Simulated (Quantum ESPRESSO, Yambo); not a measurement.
Related calculations, starting from InP (F-43m).

Symmetry: F-43m, No. 216, cubic system. The conventional cell has a = 5.869 Å, b = 5.869 Å, c = 5.869 Å, α = 90.00°, β = 90.00°, γ = 90.00°. Nearest to In lie 4 P at 2.54 Å. Nearest to P lie 4 In at 2.54 Å. Farther neighbours are not listed.

```cif
data_structure
_symmetry_space_group_name_H-M 'P 1'
_symmetry_Int_Tables_number 1
_cell_length_a 4.1498
_cell_length_b 4.1498
_cell_length_c 4.1498
_cell_angle_alpha 60.000
_cell_angle_beta 60.000
_cell_angle_gamma 60.000
_cell_volume 50.53
loop_
_atom_site_label
_atom_site_type_symbol
_atom_site_fract_x
_atom_site_fract_y
_atom_site_fract_z
_atom_site_occupancy
In1 In 0.00000 0.00000 0.00000 1
P2 P 0.25000 0.25000 0.25000 1
```

The cell and positions come from the Crystallography Open Database and are kept as given unless a step says otherwise.

G0W0 on PBE (4×4×4 mesh, Godby-Needs plasmon pole) with the bands raised and the other setting held. Program: Yambo 5.3.0.

```csv
run,1000 / bands,G0W0 gap (eV)
"466 bands, screening to 210.9 eV",2.146,1.378
"337 bands, screening to 210.9 eV",2.967,1.382
"223 bands, screening to 210.9 eV",4.484,1.383
"127 bands, screening to 210.9 eV",7.874,1.375
"39 bands, screening to 210.9 eV",25.64,1.398
```

**Question.** Fit the values against 1000 / bands by a straight line and predict the withheld run, 69 bands, screening to 210.9 eV (1000 / bands = 14.49). How good is the prediction?

Least squares: the means are x = 8.623 and y = 1.383 eV; Σ(x − x̄)(y − ȳ) = 0.2981 and Σ(x − x̄)² = 381.2, so the slope is 0.0007819.

G0W0: 1.377 +0.00078 x eV, with an r.m.s. residual of 0.004 eV. It predicts 1.388 eV; the run gave 1.369 eV, a miss of −0.019 eV, 66 % of the range of the series. The form is too simple for this series: the cheapest rung is not yet where the law holds.

An intercept here is a limit in this one setting alone. Bands and cutoff are coupled, so one setting never gives the basis limit.

Limits: not at the basis limit; no spin-orbit coupling; coarse k mesh.

Measured cost of this study's runs, whether or not they are used above (PBE, InP, 2 atoms, cutoff 80 Ry), all on 8 MPI ranks of Intel Xeon Platinum 8581C at 2.30GHz (Emerald Rapids), shared host:

| program | run | k-mesh | bands | wall time |
| --- | --- | --- | --- | --- |
| Quantum ESPRESSO's pw.x | SCF | 6×6×6 | – | 2.7 s |
| Quantum ESPRESSO's pw.x | states at fixed density | 4×4×4 | 466 | 21 s |

Each time is that of one step. Some steps read the files of earlier runs, which need not all be listed here.

[Paths, hosts, dates, memory and timing lines, banners, echoed tables and standing remarks are left out of the program output.]

[Logs are printed without paths, hosts, clocks, repeated set-up lines and the standing remarks that a program may print on its own settings, such as how far it seeks lower states.]

[Runs of the session that timed out or met a known fault of the program may be left out.]

[Hosts, paths, dates, database ids (printed as entryN), source tags and the programs' standing remarks are cut or masked in the printed files.]

[This study's Quantum ESPRESSO runs used version 7.5.]
